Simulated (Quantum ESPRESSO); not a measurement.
# GaP (F-43m): potentials for phonons, part 3 of 3

Wanted: the same phonon run on GaP (F-43m) at several levels.

Quantum ESPRESSO 7.5; DFT LDA, scalar-relativistic, plane waves, PseudoDojo norm-conserving pseudopotentials.

So far, gap on the k-mesh (eV): step 2 (a first look) 1.50; step 3 (relaxing the cell and atoms) 1.44; step 8 (relaxation, LDA, JTH PAW, LDA JTH, Quantum ESPRESSO) 1.43.

**10. Linear response at Γ, LDA, JTH PAW**

Level of this step: DFT LDA, scalar-relativistic, plane waves, JTH PAW pseudopotentials (Quantum ESPRESSO).

It starts from a fresh copy of the ground state of step 9.

File ph.in:

```
phonons
&INPUTPH
  prefix = 'x'
  outdir = './tmp'
  fildyn = 'g.dyn'
  tr2_ph = 1.0d-18
  epsil  = .true.
/
0.000000000000 0.000000000000 0.000000000000
```

On the command line:

```
$ OMP_NUM_THREADS=1 mpirun -n 4 ph.x -nk 4 -in ph.in > ph.out
```

Output:

```text
[banners, grids, parts of the stress and lines that vanish by symmetry left out]
[banner, memory and clock lines left out]
Program PHONON v.7.5

[...]
Exchange-correlation= PW
                           (   1   4   0   0   0   0   0)
[...]
kinetic-energy cut-off    =      50.0000  Ry
     charge density cut-off    =     250.0000  Ry
     convergence threshold     =      1.0E-18
[...]
Exchange-correlation= PW
                           (   1   4   0   0   0   0   0)
[...]
q = (   0.0000000   0.0000000   0.0000000 )
     25 Sym.Ops. (with q -> -q+G )
     G cutoff =  328.6315  (  17573 G-vectors)     FFT grid: ( 40, 40, 40)
     G cutoff =  262.9052  (  12627 G-vectors)  smooth grid: ( 36, 36, 36)
     number of k points=    29
[...]
Mode symmetry, T_d (-43m)  point group:
[...]
Dielectric constant
[...]
End of electric fields calculation
          Dielectric constant in cartesian axis
[...]
Ey  (       -0.00000        2.04840        0.00000 )
      Ez  (       -0.00000        0.00000        2.04840 )
           atom    2  P     Mean Z*:       -2.17834
      Ex  (       -2.17834       -0.00000       -0.00000 )
      Ey  (       -0.00000       -2.17834        0.00000 )
      Ez  (       -0.00000        0.00000       -2.17834 )
          Effective charges Sum: Mean:       -0.12994
[...]
Effective charges (d Force / dE) in cartesian axis with asr applied:
           atom    1  Ga    Mean Z*:        2.11337
[...]
atom    2  P     Mean Z*:       -2.11337
[...]
q = (    0.000000000   0.000000000   0.000000000 )
[...]
freq (    1) =       0.013750 [THz] =       0.458639 [cm-1]
     freq (    2) =       0.013750 [THz] =       0.458639 [cm-1]
     freq (    3) =       0.013750 [THz] =       0.458639 [cm-1]
     freq (    4) =      10.936327 [THz] =     364.796588 [cm-1]
     freq (    5) =      10.936327 [THz] =     364.796588 [cm-1]
     freq (    6) =      10.936327 [THz] =     364.796588 [cm-1]
[...]
Mode symmetry, T_d (-43m)  point group:
     freq (   1-   3) =          0.5  [cm-1]   --> T_2  G_15 P_4   I+R
     freq (   4-   6) =        364.8  [cm-1]   --> T_2  G_15 P_4   I+R
```

The job ended after 54 s (4 MPI ranks of Intel Xeon Platinum 8375C at 2.90GHz (Ice Lake), shared host; 3.6 min of CPU time).

Read from the output:

```yaml
miss_of_the_charge_sum_rule: 0.1299 e
largest_acoustic_frequency_at_the_zone_centre_before_the_sum_rule: 0.46 cm⁻¹
highest_optical_zone_centre_mode_no_lo_to_term: 364.8 cm⁻¹
lowest_optical_zone_centre_mode: 364.8 cm⁻¹
mean_high_frequency_dielectric_constant: 11.57
largest_born_charge_in_size_third_of_the_trace: 2.178 e
```

Born charge (rows field, columns displacement), before the sum rule (e), principal values of the symmetric part by kind of site:

| atom | atoms with these values | low | middle | high | mean |
| --- | --- | --- | --- | --- | --- |
| Ga1 | 1 | 2.05 | 2.05 | 2.05 | 2.05 |
| P2 | 1 | -2.18 | -2.18 | -2.18 | -2.18 |

In full for P2:

```
-2.18  0.00  0.00
 0.00 -2.18  0.00
 0.00  0.00 -2.18
```

The acoustic modes at Γ come out as far as 0.5 cm⁻¹ from zero, where they should vanish, a small numerical error; the Born charges miss their sum rule by 0.13 e, too much: mesh or cutoff is short for the field response.

**11. Zone-centre analysis, LDA, JTH PAW**

File dynmat.in:

```
&INPUT
  fildyn = 'g.dyn'
  asr    = 'simple'
  fileig = 'dynmat.eig'
  lperm  = .true.
/
```

On the command line:

```
$ dynmat.x -in dynmat.in > dynmat.out
```

Output:

```text
[banners, grids, parts of the stress and lines that vanish by symmetry left out]
[banner, memory and clock lines left out]
Program DYNMAT v.7.5

     Reading Dynamical Matrix from file g.dyn
     ...Force constants read
     ...epsilon and Z* read
     A direction for q was not specified:TO-LO splitting will be absent

     Polarizability (A^3 units)
     multiply by 0.221143 for Clausius-Mossotti correction
        32.936451    0.000000    0.000000
         0.000000   32.936451   -0.000000
[...]
IR activities are in (D/A)^2/amu units

# mode   [cm-1]    [THz]      IR
    1     -0.00   -0.0000    0.0000
    2      0.00    0.0000    0.0000
    3      0.00    0.0000    0.0000
    4    364.80   10.9363    4.8047
    5    364.80   10.9363    4.8047
    6    364.80   10.9363    4.8047

Electronic dielectric permittivity tensor (relative, adimensional)
[...]
... with zone-center polar mode contributions
[...]
0.000000   13.531634    0.000000
         0.000000    0.000000   13.531634
```

The job ended after 0.56 s (1 thread).

Unit eigenvectors of the mass-weighted matrix after the sum rule; no LO-TO term. Modes at Γ, with each element's share of the kinetic energy:

| mode | frequency (cm⁻¹) | symmetry | Ga % | P % |
| --- | --- | --- | --- | --- |
| 1 | 0.0 | acoustic | 69 | 31 |
| 2 | 0.0 | acoustic | 69 | 31 |
| 3 | 0.0 | acoustic | 69 | 31 |
| 4 | 364.8 | T2 | 31 | 69 |
| 5 | 364.8 | T2 | 31 | 69 |
| 6 | 364.8 | T2 | 31 | 69 |

With LDA and JTH PAW the highest optical mode lies at 365 cm⁻¹, -0.1 % from the first level, in a cell 0.2 % larger.

**12. The LO-TO splitting (0 0 1)**

File dynmat.in:

```
&INPUT
  fildyn = 'g.dyn'
  asr    = 'simple'
  fileig = 'dynmat.eig'
  q(1)   = 0.0
  q(2)   = 0.0
  q(3)   = 1.0
/
```

On the command line:

```
$ dynmat.x -in dynmat.in > dynmat.out
```

Output:

```text
[banner, memory and clock lines left out]
Program DYNMAT v.7.5

     Reading Dynamical Matrix from file g.dyn
     ...Force constants read
     ...epsilon and Z* read

     Polarizability (A^3 units)
     multiply by 0.221143 for Clausius-Mossotti correction
        32.936451    0.000000    0.000000
         0.000000   32.936451   -0.000000
         0.000000   -0.000000   32.936451

     IR activities are in (D/A)^2/amu units

# mode   [cm-1]    [THz]      IR
    1     -0.00   -0.0000    0.0000
    2      0.00    0.0000    0.0000
    3      0.00    0.0000    0.0000
    4    364.80   10.9363    4.8047
    5    364.80   10.9363    4.8047
    6    394.58   11.8292    4.8047
```

Wall time 0.55 s (1 thread).

Numbers from this step:

* highest mode moved by the LO-TO term: 394.6 cm⁻¹

Zone-centre frequencies as printed; negative means imaginary. Modes:

| mode | frequency (cm⁻¹) |
| --- | --- |
| 1 | 0 |
| 2 | 0 |
| 3 | 0 |
| 4 | 364.8 |
| 5 | 364.8 |
| 6 | 394.6 |

The field moves one mode, from 365 to 395 cm⁻¹; the others stay.

**13. All levels side by side**

Simple sum rule. Levels:

```
functional                  potentials  ecutwfc (Ry)  k mesh  volume (Å³/atom)  pressure (GPa)  gap (eV)  optical mode 1 (cm⁻¹)  optical mode 2 (cm⁻¹)  optical mode 3 (cm⁻¹)  mean ε∞  CPU time (s)
       LDA  PseudoDojo norm-conserving            80   8x8x8             19.55           -0.03     1.438                  365.2                  365.2                  365.2    11.59         611.8
       LDA                     JTH PAW            50   8x8x8             19.59           -0.07     1.431                  364.8                  364.8                  364.8    11.57         233.8
```

**14. Outcome**

```
space group after relaxation                                                            : F-43m
volume per atom                                                                         : 19.5 Å³
gap on the k-mesh                                                                       : 1.44 eV
highest optical zone-centre mode (no LO-TO term)                                        : 365.2 cm⁻¹
highest mode moved by the LO-TO term (probably not converged in the k mesh)             : 394.7 cm⁻¹
mean high-frequency dielectric constant (probably not converged in the k mesh)          : 11.6
largest Born charge in size (third of the trace) (probably not converged in the k mesh) : 2.16 e
mean static dielectric constant (probably not converged in the k mesh)                  : 13.5
imaginary optical modes at the zone centre, first level (no q mesh in this session)     : none
highest listed optical mode, LDA with PseudoDojo NC                                     : 365.2 cm⁻¹
highest listed optical mode, LDA with JTH PAW                                           : 364.8 cm⁻¹
```

Counted from their means, the levels span 0.2 % in volume and 0.1 % in the highest listed mode, with one functional throughout. Left out of this account: PBE with PseudoDojo NC, since it is gradient-corrected and no frozen-mode check or second program bears its response out. What is said of the levels holds for those shown. At the LDA level the optical modes of GaP (F-43m) at the zone centre (no LO-TO term) lie at 365 cm⁻¹. Along the directions run, the highest mode that the macroscopic field moves lies at 395 cm⁻¹. Lattice motion raises the mean dielectric constant from 11.59 to 13.53. The Born charges miss their sum rule by 0.12 e, a sign that the k mesh or the cutoff is short for the field response. ε∞, the Born charges and what follows from them are probably not converged in the k mesh. The Lyddane-Sachs-Teller relation holds: (ωLO/ωTO)² is 1.17 and ε₀/ε∞ is 1.17. These are harmonic frequencies at zero temperature: anharmonic shifts and linewidths and thermal expansion are left out.

Computed beside measured:

| quantity | measured | LDA PseudoDojo norm-conserving, Quantum ESPRESSO | LDA JTH, Quantum ESPRESSO |
| --- | --- | --- | --- |
| Raman mode, TO at Gamma (cm⁻¹) | 367.3 | 365 (-0.6 %) | 365 (-0.7 %) |
| infrared mode, TO at Gamma (cm⁻¹) | 366.3 | 365 (-0.3 %) | 365 (-0.4 %) |

Measured values from arxiv:2105.06662 (2021).

Verdict: The Raman mode is off by -0.6 % at LDA PseudoDojo norm-conserving, Quantum ESPRESSO: good agreement. The infrared mode is off by -0.3 % at LDA PseudoDojo norm-conserving, Quantum ESPRESSO: good agreement. The grades are ours: good and fair within 3 and 7 % for the Raman mode and 3 and 7 % for the infrared mode. For Raman mode and infrared mode the calculation has a static lattice, without zero-point motion or thermal expansion (measured at up to 300 K). Limits of convergence are named above.

[Host names and launcher messages were left out of these logs when they were recorded.]

[Logs are printed without paths, hosts, clocks, repeated set-up lines and the standing remarks that a program may print on its own settings, such as how far it seeks lower states.]

[Hosts, paths, dates, database ids (printed as entryN), source tags and the programs' standing remarks are cut or masked in the printed files.]
